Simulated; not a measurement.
# The (001) face of hcp Sc (6-atom slab): surface electronic structure, part 2 of 3

Wanted: the bands by layer, the work function or ionisation potential, and valence spectra of the (001) face of hcp Sc (6-atom slab).

DFT, PBE, plane-wave PAW, default files, scalar-relativistic (the session's first sound run).

So far, work function, upper face (eV): step 3 (relaxing the atoms) 3.49.

## (4) Layer-resolved bands, DOS and potential

The main run: bands along the zone's path, each state's share in the top and middle regions, the DOS and the planar potential.

input.yaml

```yaml
crystal:
  lattice:
    - [3.309, 0.0, 0.0]
    - [-1.6545, 2.8656780611, 0.0]
    - [0.0, 0.0, 29.18325]
  atoms:
    - { symbol: Sc, position: [0.3333333333, 0.6666666667, 0.7201232548] }
    - { symbol: Sc, position: [0.6666666667, 0.3333333333, 0.6340673089] }
    - { symbol: Sc, position: [0.3333333333, 0.6666666667, 0.54517403] }
    - { symbol: Sc, position: [0.6666666667, 0.3333333333, 0.45482597] }
    - { symbol: Sc, position: [0.3333333333, 0.6666666667, 0.3659326911] }
    - { symbol: Sc, position: [0.6666666667, 0.3333333333, 0.2798767452] }
kpoints:
  mp_grid: { grid: [12, 12, 1] }
scf:
  occupations: { method: fermi_dirac, width: 0.05 }
  n_extra_bands: 10
hamiltonian:
  xc: pbe
  pseudopotentials: { kind: paw }
output:
  forces: true
  write_potential: true
  volumetric_format: []
  efg: { contact_densities: true }
  dos:
    projected: true
    de: 0.05
    e_range: [-30, 12]
    method: { smearing: { sigma: 0.15, scheme: gaussian } }
  eigenstates:
    kpoints:
      - [0.33333333, 0.33333333, 0.0]
      - [0.31666667, 0.31666667, 0.0]
      - [0.3, 0.3, 0.0]
      - [0.28333333, 0.28333333, 0.0]
      - [0.26666667, 0.26666667, 0.0]
      - [0.25, 0.25, 0.0]
      # [... 40 more points ...]
      - [0.36666667, 0.26666667, 0.0]
      - [0.35, 0.3, 0.0]
    e_range: [-8.0, 4.0]
    unfold:
      supercell_matrix: [[1, 0, 0], [0, 1, 0], [0, 0, 1]]
      layers:
        axis: 3
        edges: [0.142812, 0.322905, 0.456971, 0.543029, 0.677095, 0.857188]
```

Run with:

```sh
$ dft run input.yaml --threads 4 --pin off --max-ram 8192MiB --backend cpu --events-out ev --progress --plain --runs-dir out
```

Numbers of over 12 decimals in the logs are rounded to 6 here.

The log of the run:

```text
[...]
Crystal: 6 atoms, lattice volume = 276.731 Å³
Basis set: ecut = 420 eV, 5521 PW (Γ), exchange–correlation on 48×48×400 points (8 copies of the dense FFT grid, shifted against one another)
Bands: 43, of which v1, the nominal top of the filled ones, is band 33 counted from 1 (32 counted from 0)
Symmetry: 12 space group operations
[...]
k-points: 19 of 144
[...]
SCF iter   1: F=—  HF=-12813.423794 eV  |F-HF|=—  |Δ(HF+E_count)|=         —  Δρ=3.94e-3  dr2=8.54e-1  ethr=1.77e-3  ⟨swp⟩=9.2  Hψ=3948  notcnv=0
[...]
SCF iter   8: F=-12813.403286 eV  HF=-12813.403286 eV  |F-HF|=1.12e-8  |Δ(HF+E_count)|=   7.41e-8  Δρ=2.88e-6  dr2=3.79e-8  ethr=1.52e-10  ⟨swp⟩=12.6  Hψ=5779  notcnv=0
the search or the solves at the SCF's close seem to have found levels that the self-consistency loop had missed (the run counts 1). By its estimate they hold under 1e-12 electrons; where the run keeps them, the occupations were computed again with them
SCF 1 converged in 8 iterations: F = -12813.403286 eV  dr2 = 3.79e-8
[...]
SCF converged after 8 iterations
Free energy (F): -12813.403286 eV
[...]
Internal energy: -12813.270252 eV  (E = F + TS)
E sigma→0 (E₀):  -12813.336769 eV
Entropy (-TS):   -0.133034 eV (-22.172 meV/atom)
Fermi energy:    3.451418 eV
[...]
--- Forces (eV/Å), atoms counted from 1 ---
  atom   1  Sc     0.00000000    -0.00000000    -0.00677411
  atom   2  Sc     0.00000000     0.00000000     0.01917466
  atom   3  Sc    -0.00000000    -0.00000000    -0.09551119
  atom   4  Sc    -0.00000000     0.00000000     0.09551119
  atom   5  Sc     0.00000000    -0.00000000    -0.01917466
  atom   6  Sc    -0.00000000     0.00000000     0.00677411
  max |Σ_I F_I| component: 2.78e-17 eV/Å
[...]
atom   1  Sc V_zz =    +2.147716   η = 0.0000   by run symmetry: allowed
            electrostatic potential = -2361.935877 V   contact ρ = 48563.555559 e/Å³
  atom   2  Sc V_zz =    +1.880715   η = 0.0000   by run symmetry: allowed
            electrostatic potential = -2362.569552 V   contact ρ = 48562.619122 e/Å³
  atom   3  Sc V_zz =    +1.096189   η = 0.0000   by run symmetry: allowed
            electrostatic potential = -2362.392316 V   contact ρ = 48562.703911 e/Å³
  atom   4  Sc V_zz =    +1.096189   η = 0.0000   by run symmetry: allowed
            electrostatic potential = -2362.392316 V   contact ρ = 48562.703911 e/Å³
  atom   5  Sc V_zz =    +1.880715   η = 0.0000   by run symmetry: allowed
            electrostatic potential = -2362.569552 V   contact ρ = 48562.619122 e/Å³
  atom   6  Sc V_zz =    +2.147716   η = 0.0000   by run symmetry: allowed
            electrostatic potential = -2361.935877 V   contact ρ = 48563.555559 e/Å³
--- Band table (eV; the first three rows and the last of 19) ---
  k-point 0: bands = [... 29 lower, 1.6137, 3.5098, 3.5101, 3.9807, 4.1958, 4.5377, 4.8074, 4.8074, ... 6 higher]
  k-point 1: bands = [... 29 lower, 1.7424, 3.5330, 3.5360, 3.8623, 4.0953, 4.4768, 4.6821, 4.6875, ... 6 higher]
  k-point 2: bands = [... 29 lower, 2.0918, 3.5243, 3.5547, 3.5960, 3.9001, 4.3006, 4.3467, 4.3615, ... 6 higher]
  k-point 18: bands = [... 29 lower, 3.0261, 3.0261, 3.0431, 3.0462, 3.4267, 3.4267, 3.7929, 3.7929, ... 6 higher]
```

Elapsed: 8.3 s, on 4 threads of Arm Neoverse V2, shared host; peak memory 0.8 GiB; 30 s of CPU time.

This step gave:

| Property | Result |
| --- | --- |
| Fermi energy | 3.451 eV |
| share of occupied states in no projected shell | 0.0148 of the occupied states in the window |
| DOS at the Fermi level | 15.49 states/eV/cell |

A(k,E), total over k along the path and E. Zero: Fermi level.

Ten even steps from '_' (0.0 eV⁻¹) to '@' (15.4 eV⁻¹), each cell a mean:
```
++==--::......----::::::::::::::--==--......::::::::====++++
======----==++--------::::::::------==++==--........::--====
====++####++----::................------====================
@@##++--::::..________________________..::::::::::::::==##@@
..----..........__________________........::::::::--++**--..
____::............______________..........::--==++==--..____
______::......__..__..........__....__....::--::::..________
________....__..__....______....____..__..::________________
________......__..____......______..__....__________________
__________......__..__________..____....____________________
____________......____......____......______________________
______________........________........______________________
________________....__......__......________________________
__________________..............____________________________
____________________..........______________________________
____________________________________________________________
____________________________________________________________
____________________________________________________________
____________________________________________________________
____________________________________________________________
____________________________________________________________
____________________________________________________________
```
Columns: k along the path (Å⁻¹) from 0 to 3.00; rows upwards: E (eV) from -7.7 to 0.772.

A(k,E), top over k along the path and E. Zero: Fermi level.

Ten even steps from '0' (0.00 eV⁻¹) to '9' (2.85 eV⁻¹), each cell a mean:
```
973211244211111235311245556689
567545654544444544465422223455
335886432223332223443322223333
653222100000000000012222222356
122111100000000000111221135521
001111110000000000111235542000
000111101000000011011221100000
000011110110000100111100000000
000001101001110011111000000000
000000110110000101110000000000
000000011001111011100000000000
000000011110001111000000000000
000000001111111110000000000000
000000000011111100000000000000
000000000000000000000000000000
000000000000000000000000000000
000000000000000000000000000000
000000000000000000000000000000
000000000000000000000000000000
000000000000000000000000000000
000000000000000000000000000000
000000000000000000000000000000
```
Columns: k along the path (Å⁻¹) from 0 to 3.00; rows upwards: E (eV) from -7.7 to 0.772.

A(k,E), middle over k along the path and E. Zero: Fermi level.

Ten even steps from '0' (0.00 eV⁻¹) to '9' (2.75 eV⁻¹), each cell a mean:
```
223210132123332123200000002322
222223322210001222343110011222
444443221000000012223344443344
975321100000000000012222223479
122111110000000001111222234531
002100111100000011110123343100
000110001011111101001133210000
000011000110000100001200000000
000011100001110000111000000000
000001010000000001110000000000
000000101000000011110000000000
000000010110001100100000000000
000000001001110011000000000000
000000001100000110000000000000
000000000011111000000000000000
000000000000000000000000000000
000000000000000000000000000000
000000000000000000000000000000
000000000000000000000000000000
000000000000000000000000000000
000000000000000000000000000000
000000000000000000000000000000
```
Columns: k along the path (Å⁻¹) from 0 to 3.00; rows upwards: E (eV) from -7.7 to 0.772.

Peaks of A(k,E) at the labelled points: for each region the eleven nearest the zero at most, each over 6 % of that point's highest, and the highest may be left out; weight and spread sum the levels within three half widths or 0.3 eV, so near peaks share levels. Peaks of the spectral function, the first 40 of 55 rows:

```
point  weight on  E (eV)  A (1/eV)  weight near the peak  rms spread of levels (eV)
    K      total   -0.62     18.88                     9                      0.102
    K      total   -0.42     20.23                     9                      0.102
    K      total   -0.02     9.637                     2                          0
    K      total    0.34     10.66                     4                      0.082
    K      total     0.5     11.24                     6                      0.151
    K      total     0.7     10.61                     6                      0.167
    K        top   -0.62      3.32                 1.104                      0.088
    K        top   -0.02      1.43                 0.284                          0
    K        top     0.5     4.518                 1.953                      0.132
    K        top     0.7     2.991                 1.825                      0.155
    K     middle   -0.62     2.497                 1.657                      0.098
    K     middle   -0.42     4.532                 1.657                      0.098
    K     middle   -0.02     1.592                 0.334                          0
    K     middle    0.34     0.991                 0.203                       0.02
    K     middle    0.72     1.119                 0.666                      0.096
    Γ      total    -4.6     4.226                     1                          0
    Γ      total   -4.02     4.095                     1                          0
    Γ      total   -3.24     4.099                     1                          0
    Γ      total   -2.42     4.135                     1                          0
    Γ      total   -1.84     4.117                     1                          0
    Γ      total    0.06     8.257                     2                          0
    Γ      total    0.54     4.972                     2                      0.108
    Γ      total    0.74     5.164                     2                      0.108
    Γ        top    -4.6     0.836                 0.202                          0
    Γ        top   -4.02      1.08                 0.267                          0
    Γ        top   -3.24     0.959                 0.235                          0
    Γ        top   -2.42     0.729                 0.177                          0
    Γ        top    0.06     3.655                 0.907                          0
    Γ        top    0.54     0.449                  0.19                      0.095
    Γ        top    0.74     0.782                  0.19                      0.095
    Γ     middle   -4.98     1.082                  0.27                          0
    Γ     middle   -4.02     0.938                 0.235                          0
    Γ     middle   -3.24     0.298                 0.069                          0
    Γ     middle   -2.42     0.623                  0.15                          0
    Γ     middle   -1.84     0.851                 0.209                          0
    Γ     middle    0.54      1.28                 0.484                      0.105
    Γ     middle    0.74     0.975                 0.484                      0.105
    M      total   -1.56     8.771                     4                      0.115
    M      total    -1.4      7.94                     5                      0.147
    M      total    -1.3     8.191                     6                      0.181
```

The DOS has structure finer than the step of the table below, so its rows give means over 2 eV, whole bins alone (the curve runs from -30.0 to 0.525 eV). Peaks (eV: height): total -27.9: 55.7, 0.0: 15.6; Sc 3d 0.0: 12.8; Sc 4s -4.0: 1.16, -3.0: 1.66, -2.4: 2.21, -1.8: 2.36; Sc 4p* 0.0: 1.84; Sc 3p -27.9: 55.5.

* holds the states left over by the projection beside any projected weight of its own. The DOS by E, zero at the Fermi level; means over each step; values in states/eV/cell:

```
E (eV)    total   Sc 3d    Sc 4s  Sc 4p*  Sc 3p
   -28     18.0  0.0523   0.0524       0   17.9
   -26        0       0        0       0      0
   -24        0       0        0       0      0
   -22        0       0        0       0      0
   -20        0       0        0       0      0
   -18        0       0        0       0      0
   -16        0       0        0       0      0
   -14        0       0        0       0      0
   -12        0       0        0       0      0
   -10        0       0        0       0      0
    -8        0       0        0       0      0
    -6  0.00626       0  0.00623  2.7e-5      0
    -4    0.921  0.0457    0.858  0.0174      0
    -2     3.48    1.67     1.69   0.121      0
```

Simulated valence spectra by photon energy, shown to 13 eV, since a deeper line would dwarf them at some energies; the 100 % can be that line's tail at the edge; this run's widths, added to any smearing of the DOS itself: Gaussian 0.3 eV, Lorentzian 0.05 eV. The intensity by binding energy, zero at the Fermi level; values in % of the maximum within 13 eV:

```csv
binding energy (eV),21.2 eV,100 eV,1253.6 eV,1486.7 eV,5950 eV
-1,0.438,0.436,0.655,0.666,0.373
0,60.9,61.2,62.8,59.8,22.4
1,48.1,46.7,79.1,83.4,61.5
2,11.6,11.3,64.9,76.0,80.1
3,3.22,3.53,52.3,62.9,71.3
4,0.972,1.15,31.5,38.2,44.4
5,0.158,0.169,5.58,6.78,7.95
6,0.0393,0.0427,0.343,0.386,0.302
7,0.0263,0.0300,0.254,0.279,0.172
8,0.0191,0.0232,0.229,0.248,0.127
9,0.0146,0.0191,0.225,0.242,0.107
10,0.0115,0.0166,0.233,0.248,0.0984
11,0.00930,0.0151,0.248,0.263,0.0958
12,-,0.0142,0.270,0.286,0.0975
```

Maxima picked by a test of local sharpness, so broad peaks and shoulders can be missing; peaks within 0.45 eV of a curve's cut are left out. Valence peaks, by row:

| photon energy (eV) | binding energy (eV) | height (% of the maximum within 13 eV) | main shell | its share (%) |
| --- | --- | --- | --- | --- |
| 21.2 | 0.2 | 100 | Sc 3d | 99.39 |
| 100 | 28.35 | 276.1 | Sc 3p | 99.59 |
| 100 | 0.2 | 100 | Sc 3d | 99.09 |
| 1254 | 27.95 | 9245 | Sc 3p | 99.95 |
| 1254 | 3 | 52.7 | Sc 4s | 96.04 |
| 1254 | 2.35 | 69.1 | Sc 4s | 91.84 |
| 1254 | 1.65 | 87.5 | Sc 4s | 78.31 |
| 1254 | 1.15 | 82.76 | Sc 4s | 59.41 |
| 1254 | 0.2 | 100 | Sc 3d | 73.51 |
| 1487 | 27.95 | 9804 | Sc 3p | 99.94 |
| 1487 | 3 | 63.38 | Sc 4s | 97.03 |
| 1487 | 2.35 | 82.15 | Sc 4s | 93.91 |
| 1487 | 1.65 | 100 | Sc 4s | 83.33 |
| 1487 | 0.2 | 94.58 | Sc 3d | 67.15 |
| 5950 | 27.95 | 2808 | Sc 3p | 99.79 |
| 5950 | 3 | 71.81 | Sc 4s | 99.7 |
| 5950 | 2.35 | 90.47 | Sc 4s | 99.47 |
| 5950 | 1.7 | 100 | Sc 4s | 98.71 |
| 5950 | 0.2 | 33.92 | Sc 4s | 82.08 |

The planar mean, electrostatic potential oscillates, so the rows of the table below give means over windows of 2.55 Å about each position, cut where the curve ends. Its maxima inside the range that stand out by 2 % of the span (Å: eV): 9.5: 0.395, 12.0: 0.617, 14.6: 0.788, 17.2: 0.617, 19.7: 0.395. Its minima: 8.2: -13.3, 10.7: -12.8, 13.3: -13.1, 15.9: -13.1, 18.5: -12.8, 21.0: -13.3.

From the Fermi level. Planar mean, electrostatic potential against z; means over each step:

z (Å), planar mean, electrostatic potential (eV) and a bar from the least value:
```
     1.27        3.5 ##############################
     3.82        3.5 ##############################
     6.38        1.1 ######################
     8.92       -5.7 
    11.47       -5.3 #
    14.03       -5.2 ##
    16.57       -5.4 #
    19.12       -5.5 #
    21.67       -5.0 ##
    24.22        3.3 #############################
    26.77        3.5 ##############################
```

Shapes are the site's partial DOS without matrix elements, which overweights lines from ligand s bands. Intensity, Sc L-alpha against emission energy less the core level's binding energy, zero at the Fermi level; read off at these points:

```csv
emission energy less the core level's binding energy (eV),"intensity, Sc L-alpha (% of the unpolarised maximum)"
-29.0,0.135
-28.0,1.36
-27.0,0.0595
-26.0,0.0182
-25.0,0.0128
-24.0,0.0115
-23.0,0.0113
-22.0,0.0117
-21.0,0.0125
-20.0,0.0135
-19.0,0.0149
-18.0,0.0165
-17.0,0.0185
-16.0,0.0209
-15.0,0.0238
-14.0,0.0275
-13.0,0.0322
-12.0,0.0382
-11.0,0.0461
-10.0,0.0568
-9.0,0.0717
-8.0,0.0937
-7.0,0.128
-6.0,0.186
-5.0,0.311
-4.0,0.915
-3.0,3.77
-2.0,17.9
-1.0,61.8
-0.3,99.3
0.0,69.8
1.0,2.35
```

Shapes are the site's partial DOS without matrix elements, which overweights lines from ligand s bands. Emission peaks, by row:

```
      line  energy (eV)  height (%)
Sc L-alpha         -0.3         100
```

Recipe: projected DOS times atomic cross section and asymmetry factor (linear light, 10° from the polarisation), occupied states only, Fermi edge at 20 K, a Lorentzian width of 0.05 eV growing by 0 eV per eV of binding energy, and a resolution of 0.3 eV. Each atom is damped by exp[−depth/(λ cos θ)], θ = 60° from the normal, λ from the universal curve. Curves are cut 10 eV under the photon energy, above any shell that the free atom's threshold puts out of reach, or at the lower edge of the window: 11.2 eV at 21.2 eV, 30 eV at 100 eV, 30 eV at 1253.6 eV, 30 eV at 1486.7 eV and 30 eV at 5950 eV. A star in tables and legends marks shells that hold the states left over by the projection (1.5 % of the filled ones), a stand-in for orbitals that the files don't project on. Matrix elements of the solid and inelastic losses aren't modelled, nor non-dipole terms, which matter above 3 keV.

Share of each shell in the spectrum's area (%), by photon energy:

```
shell  21.2 eV  100 eV  1253.6 eV  1486.7 eV  5950 eV
Sc 4s      3.2     1.6        2.4        2.8     10.7
Sc 3p      0.0    64.7       96.5       96.3     89.0
Sc 3d     96.6    33.6        1.1        0.9      0.2
```

Regions along c: top from 19.8 to 25.0 Å, middle from 13.3 to 15.8 Å. The middle region lies between layers and holds no atom.

States with weight above 0.08 nearest the zero at K of the zone, within the window kept, -5.0 to 0.8 eV (levels that the program groups as degenerate share a row):

```
E (eV)  weight, total  weight, top  weight, middle
 -0.63           1.00         0.23            0.07
 -0.61           1.00         0.27            0.00
 -0.50           1.00         0.05            0.24
 -0.42           2.00         0.24            0.33
 -0.41           1.00         0.01            0.12
 -0.41           1.00         0.01            0.52
 -0.03           2.00         0.28            0.33
  0.34           2.00         0.44            0.20
  0.51           1.00         0.48            0.00
  0.51           1.00         0.48            0.00
```

States with weight above 0.08 nearest the zero at Γ of the zone, within the window kept, -5.0 to 0.8 eV (levels that the program groups as degenerate share a row):

```
E (eV)  weight, total  weight, top  weight, middle
 -4.97           1.00         0.07            0.27
 -4.59           1.00         0.20            0.01
 -4.01           1.00         0.27            0.23
 -3.24           1.00         0.23            0.07
 -2.42           1.00         0.18            0.15
 -1.84           1.00         0.08            0.21
  0.06           1.00         0.46            0.00
  0.06           1.00         0.45            0.00
  0.53           1.00         0.05            0.29
  0.74           1.00         0.14            0.19
```

States with weight above 0.08 nearest the zero at M of the zone, within the window kept, -5.0 to 0.8 eV (levels that the program groups as degenerate share a row):

```csv
E (eV),"weight, total","weight, top","weight, middle"
-1.30,1.00,0.31,0.06
-1.20,1.00,0.26,0.07
-1.08,1.00,0.07,0.27
-0.56,1.00,0.18,0.25
-0.37,1.00,0.28,0.03
-0.27,1.00,0.04,0.13
-0.09,1.00,0.10,0.37
-0.07,1.00,0.03,0.15
0.50,1.00,0.45,0.01
0.51,1.00,0.45,0.01
```

The largest force component on a free atom is 0.019 eV/Å, so the atoms are at rest for these settings too. At the Fermi level the DOS is 15.49 states/eV a cell, and on the broadened curves Sc 3d holds 82 % of the total there.

[end of part 2 of 3]

[Logs are printed without paths, hosts, clocks, repeated set-up lines and the standing remarks that a program may print on its own settings, such as how far it seeks lower states.]

[Hosts, paths, dates, database ids (printed as entryN), source tags and the programs' standing remarks are cut or masked in the printed files.]

[Maps of the electrostatic potential energy from the program leave out the sawtooth potential of an applied field or a dipole correction, so their vacuum need not be flat; work functions include it.]
